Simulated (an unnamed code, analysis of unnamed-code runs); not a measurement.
# Cs_Ba under the (011) surface of BaH2: energy against depth, part 2 of 3

Question: does neutral Cs_Ba prefer the (011) surface of BaH2 or the inside, and by how much? The same defect is put at one site in each of several layers from the top towards the middle of one slab. Model: a cell of 48 host atoms with 1 Ba taken out and 1 Cs put in.

unnamed code; plane-wave PAW DFT, PBE and LDA; a slab with vacuum, neutral defects.

So far. Step 2 (The clean slab): On a dense mesh the slab's energy differs by under 1 meV an atom, so the sampling is kept; the layers are compared at one sampling, where most of this error should cancel, which was not tested. Step 3 (Does the supercell reconstruct?): Atoms end at most 0.02 Å from the small cell's positions, so the small cell's structure is at least a local minimum.

## Step 4: The defect, layer by layer

Level of this step: plane-wave PAW DFT, PBE, periodic cell with vacuum; relaxation of a neutral defect in a slab (unnamed code).

Each layer's defect is relaxed from random displacements. Layer 3 is shown in full.

layer3_M1.relax/input.yaml reads:

```yaml
crystal:
  lattice:
    - [8.356586, 0.0, 0.0]
    - [0.0, 10.444517, 0.0]
    - [0.0, 0.0, 22.0]
  atoms:
    - { symbol: Ba, position: [0.12553848, 0.04612805, 0.68589767] }
    - { symbol: Ba, position: [0.12540831, 0.61263454, 0.47092536] }
    - { symbol: Ba, position: [0.37542322, 0.53025831, 0.31411316] }
    - { symbol: Ba, position: [0.37532382, 0.96380231, 0.5291612] }
    - { symbol: Ba, position: [0.12565904, 0.23388434, 0.40611605] }
    - { symbol: Ba, position: [0.12527423, 0.67519629, 0.64997645] }
    - { symbol: Cs, position: [0.37545769, 0.34256233, 0.59392509] }
    - { symbol: Ba, position: [0.37578001, 0.90120588, 0.3499928] }
    - { symbol: H, position: [0.1253041, 0.28316987, 0.668143] }
    - { symbol: H, position: [0.12501691, 0.87573223, 0.44844411] }
    - { symbol: H, position: [0.37585856, 0.29305473, 0.33168441] }
    - { symbol: H, position: [0.37520154, 0.70075344, 0.55141003] }
    - { symbol: H, position: [0.12534866, 0.70892704, 0.29806904] }
    - { symbol: H, position: [0.12547774, 0.16220613, 0.53666229] }
    - { symbol: H, position: [0.37549663, 0.86709499, 0.70151052] }
    - { symbol: H, position: [0.37538583, 0.41386778, 0.46333954] }
    - { symbol: H, position: [0.37527483, 0.54318928, 0.67002429] }
    - { symbol: H, position: [0.37539791, 0.08442726, 0.42729336] }
    - { symbol: H, position: [0.12568204, 0.03327897, 0.32999615] }
    - { symbol: H, position: [0.12536937, 0.49191224, 0.57273859] }
    - { symbol: H, position: [0.37539987, 0.09938953, 0.62917082] }
    - { symbol: H, position: [0.37515233, 0.67972484, 0.40435654] }
    - { symbol: H, position: [0.12558163, 0.47733329, 0.37088224] }
    - { symbol: H, position: [0.12538428, 0.8967184, 0.59558996] }
    - { symbol: Ba, position: [0.62565034, 0.04625223, 0.68573398] }
    - { symbol: Ba, position: [0.62529472, 0.61252196, 0.47088558] }
    - { symbol: Ba, position: [0.87539471, 0.53013238, 0.31429999] }
    - { symbol: Ba, position: [0.87537464, 0.96379847, 0.52909501] }
    - { symbol: Ba, position: [0.62552133, 0.23377805, 0.40613973] }
    - { symbol: Ba, position: [0.62542217, 0.67510187, 0.65003658] }
    - { symbol: Ba, position: [0.87549108, 0.34250597, 0.59379673] }
    - { symbol: Ba, position: [0.87565948, 0.90129071, 0.35000055] }
    - { symbol: H, position: [0.62577289, 0.28338921, 0.66813113] }
    - { symbol: H, position: [0.62523357, 0.8758667, 0.44837989] }
    - { symbol: H, position: [0.87550736, 0.29301929, 0.33178854] }
    - { symbol: H, position: [0.8750709, 0.70064431, 0.55162549] }
    - { symbol: H, position: [0.62519423, 0.70941752, 0.29872262] }
    - { symbol: H, position: [0.62534964, 0.16188859, 0.53683608] }
    - { symbol: H, position: [0.87540383, 0.8668778, 0.70142542] }
    - { symbol: H, position: [0.87521755, 0.41445909, 0.46305328] }
    - { symbol: H, position: [0.87535248, 0.54307849, 0.66999215] }
    - { symbol: H, position: [0.87565908, 0.08464491, 0.42725935] }
    - { symbol: H, position: [0.62561561, 0.03329723, 0.33003207] }
    - { symbol: H, position: [0.62544017, 0.49197777, 0.5727667] }
    - { symbol: H, position: [0.87575562, 0.0991234, 0.62906232] }
    - { symbol: H, position: [0.87552771, 0.67986952, 0.40443241] }
    - { symbol: H, position: [0.62523563, 0.47709572, 0.3708602] }
    - { symbol: H, position: [0.62526325, 0.89638774, 0.59558859] }
basis:
  ecutwfc: 420
  xc_grid: 2
hamiltonian:
  xc: pbe
kpoints:
  mp_grid: { grid: [2, 2, 1] }
magnetization:
  spin_polarized: true
  initial_magnetization: 1
  spin_locking: { lock_magnetization: hard }
scf:
  occupations: { method: fermi_dirac, width: 0.01 }
  max_iter: 100
output:
  forces: true
relax:
  f_tol: 0.03
  max_steps: 90
  random_displacement: { amplitude: 0.05, seed: 8618 }
```

On the command line:

```bash
dft run input.yaml --threads 4 --pin off --max-ram 10362MiB --backend cpu --events-out ev --progress --plain --runs-dir out
```

Numbers of over 12 decimals in the logs are rounded to 6 here.

What it wrote:

```text
[...]
Crystal: 48 atoms, lattice volume = 1920.171 Å³
Basis set: ecut = 420 eV, 37545 PW (Γ), exchange–correlation on 120×144×300 points (8 copies of the dense FFT grid, shifted against one another)
Bands: 144, of which v1, the nominal top of the filled ones, is band 96 counted from 1 (95 counted from 0)
Symmetry: 1 space group operations
k-points: 4
[...]
Starting moments: Σ|m| = 1 μB on 48 of 48 sites
[...]
SCF iter   1: F=—  HF=-95455.457951 eV  |F-HF|=—  |Δ(HF+E_count)|=         —  Δρ=2.10e-2 (↑2.10e-2 ↓2.05e-2)  dr2=5.48e1  dr2_m=3.30e-2  M=1.000 μB ∫|m|=1.045 μB  β_m=0.30  ethr=3.10e-3  ⟨swp⟩=11.6  Hψ=7686  notcnv=0  defer=155
[...]
spin=Collinear: Resta preconditioning applied to the charge; magnetization (m = ρ↑ − ρ↓) channel mixes plain (no charge-response kernel on spin).
SCF iter   2: F=—  HF=-95442.838611 eV  |F-HF|=—  |Δ(HF+E_count)|=    1.26e1  Δρ=1.23e-2 (↑1.23e-2 ↓1.23e-2)  dr2=1.96e1  dr2_m=4.84e-2  M=1.000 μB ∫|m|=1.095 μB  β_m=0.50  ethr=3.10e-3  ⟨swp⟩=3.0  Hψ=1823  notcnv=0  defer=314
[...]
SCF iter  15: F=-95436.986725 eV  HF=-95436.986725 eV  |F-HF|=1.06e-9  |Δ(HF+E_count)|=   1.66e-7  Δρ=1.60e-6 (↑1.20e-6 ↓1.60e-6)  dr2=7.06e-8  dr2_m=2.96e-8  M=1.000 μB ∫|m|=1.048 μB  ethr=6.41e-10  ⟨swp⟩=2.5  Hψ=1941  notcnv=0
SCF 1 converged in 15 iterations: F = -95436.986725 eV  dr2 = 7.06e-8
[...]
relax step   1: F+E_penalty+E_count = -95436.98672489 eV  Δ(F+E_penalty+E_count) = +0.000e0 eV  max|allowed force component| = 6.054e-1 eV/Å  Δτ_max = 0.0000 Å  (15 SCF iters, dr2 threshold 2.25e-5 eV, accepted)
[...]
relax step   2: F+E_penalty+E_count = -95437.43788016 eV  Δ(F+E_penalty+E_count) = -4.512e-1 eV  max|allowed force component| = 4.654e-1 eV/Å  Δτ_max = 0.1950 Å  (12 SCF iters, dr2 threshold 2.29e-5 eV, accepted)
[...]
relax step   4: F+E_penalty+E_count = -95437.73902922 eV  Δ(F+E_penalty+E_count) = -2.755e-2 eV  max|allowed force component| = 1.182e-1 eV/Å  Δτ_max = 0.2000 Å  (11 SCF iters, dr2 threshold 1.02e-5 eV, accepted)
[...]
relax step   6: F+E_penalty+E_count = -95437.77633844 eV  Δ(F+E_penalty+E_count) = -4.101e-8 eV  max|allowed force component| = 1.931e-2 eV/Å  Δτ_max = 0.0000 Å  (5 SCF iters, accepted)
SCF converged after 5 iterations
Magnetization: 1.0000 μB (96.0000 up, 95.0000 down)
Absolute magnetization: 1.0646 μB (∫|ρ↑−ρ↓|, with the PAW one-centre terms)
[...]
Per-site moments (μB) at R_I (Å): [(0.00618406, 1.015147), (0.00230578, 1.044604), (0.00359438, 1.019118), [... 45 left out ...]
Free energy (F): -95437.776338 eV
[...]
Internal energy: -95437.774237 eV  (E = F + TS)
E sigma→0 (E₀):  -95437.775288 eV
Entropy (-TS):   -0.002101 eV (-0.044 meV/atom)
Fermi energy:    0.126173 (↑ 1.468104, ↓ 0.057172) eV
[...]
--- Forces (eV/Å), atoms counted from 1 ---
  atom   1  Ba    -0.00458000    -0.00276074     0.01297256
  atom   2  Ba     0.01264359    -0.00761821     0.00654811
  [... 4 atoms left out ...]
  atom   7  Cs     0.00015957     0.00123021    -0.01698952
  [... 1 atom left out ...]
  atom   9  H     -0.00746821    -0.00079841    -0.00552300
  [... 4 atoms left out ...]
  atom  14  H      0.00407713     0.00949960    -0.00215499
  [... 1 atom left out ...]
  atom  16  H      0.00006704    -0.00262780     0.01036494
  atom  17  H     -0.00026133     0.01146292     0.00852018
  [... 2 atoms left out ...]
  atom  20  H      0.00008434    -0.00291459    -0.00120790
  atom  21  H      0.00393104    -0.01484986     0.01199155
  [... 11 atoms left out ...]
  atom  33  H      0.00098789     0.00246238    -0.00106248
  [... 4 atoms left out ...]
  atom  38  H     -0.00640772     0.00698886     0.00006602
  [... 5 atoms left out ...]
  atom  44  H     -0.00571895     0.00281938     0.00203657
  [... 4 atoms left out ...]
  max |Σ_I F_I| component: 4.00e-6 eV/Å
--- Relaxed structure (6 steps of the walk, 6 accepted, 0 SCFs on fresh bases) ---
  F+E_penalty+E_count = -95437.77633844 eV   max|allowed force component| = 1.931e-2 eV/Å
  atoms:
    - { symbol: Ba, position: [0.122827, 0.044054, 0.684788] }
    - { symbol: Ba, position: [0.122689, 0.616798, 0.469568] }
    [... 4 atoms left out ...]
    - { symbol: Cs, position: [0.375611, 0.346652, 0.595777] }
    [... 1 atom left out ...]
    - { symbol: H, position: [0.096473, 0.279806, 0.677292] }
    [... 4 atoms left out ...]
    - { symbol: H, position: [0.111170, 0.149659, 0.533121] }
    [... 1 atom left out ...]
    - { symbol: H, position: [0.375224, 0.434816, 0.439945] }
    - { symbol: H, position: [0.375204, 0.569587, 0.688074] }
    [... 2 atoms left out ...]
    - { symbol: H, position: [0.103741, 0.503667, 0.571122] }
    - { symbol: H, position: [0.375257, 0.081478, 0.629983] }
    [... 11 atoms left out ...]
    - { symbol: H, position: [0.655217, 0.279232, 0.677243] }
    [... 4 atoms left out ...]
    - { symbol: H, position: [0.639446, 0.150329, 0.532359] }
    [... 5 atoms left out ...]
    - { symbol: H, position: [0.647405, 0.503596, 0.571237] }
    [... 4 atoms left out ...]
```

Wall time 5.2 min (4 threads of Arm Neoverse V1, shared host); peak memory 6.1 GiB.

Relaxation path:

```csv
step,energy less that of the first step (eV),largest force component (eV/Å)
1,0.0000,0.6054
2,-0.4512,0.4654
3,-0.7248,0.2169
4,-0.7523,0.1182
5,-0.7896,0.0193
6,-0.7896,0.0193
```

The atoms that moved most (Å, from the sites as typed, ahead of the random displacement, the mean shift of all atoms taken out):

```csv
atom,dx,dy,dz,length
H16,0.001,0.219,-0.509,0.554
H17,0.002,0.276,0.403,0.488
H33,0.249,-0.043,0.206,0.326
H9,-0.238,-0.035,0.207,0.318
H44,0.186,0.121,-0.028,0.224
H20,-0.178,0.123,-0.030,0.219
H38,0.120,-0.121,-0.093,0.194
H14,-0.117,-0.131,-0.073,0.190
```

Neighbours of Cs7 at the end:

```csv
atom,distance (Å)
H44,2.853
H20,2.854
H21,2.870
H9,3.024
H33,3.028
H17,3.089
H38,3.318
H14,3.319
```

All relaxations:

```csv
layer,depth (Å),moment (μB),outcome,structures computed,largest displacement from the input (Å),time
1,0.35,1,timeout,19,-,14 min
2,1.13,1,timeout,18,-,16 min
3,2.37,1,converged,6,0.55,5.2 min
4,3.79,1,converged,7,0.50,5.6 min
```

The relaxation ends 16 meV an atom lower than the displaced start, with a largest force component of 0.019 eV/Å.

[end of part 2 of 3]

[Logs are printed without paths, hosts, clocks, repeated set-up lines and the standing remarks that a program may print on its own settings, such as how far it seeks lower states.]

[Hosts, paths, dates, database ids (printed as entryN), source tags and the programs' standing remarks are cut or masked in the printed files.]

[Maps of the electrostatic potential energy from the unnamed code leave out the sawtooth potential of an applied field or a dipole correction, so their vacuum need not be flat.]
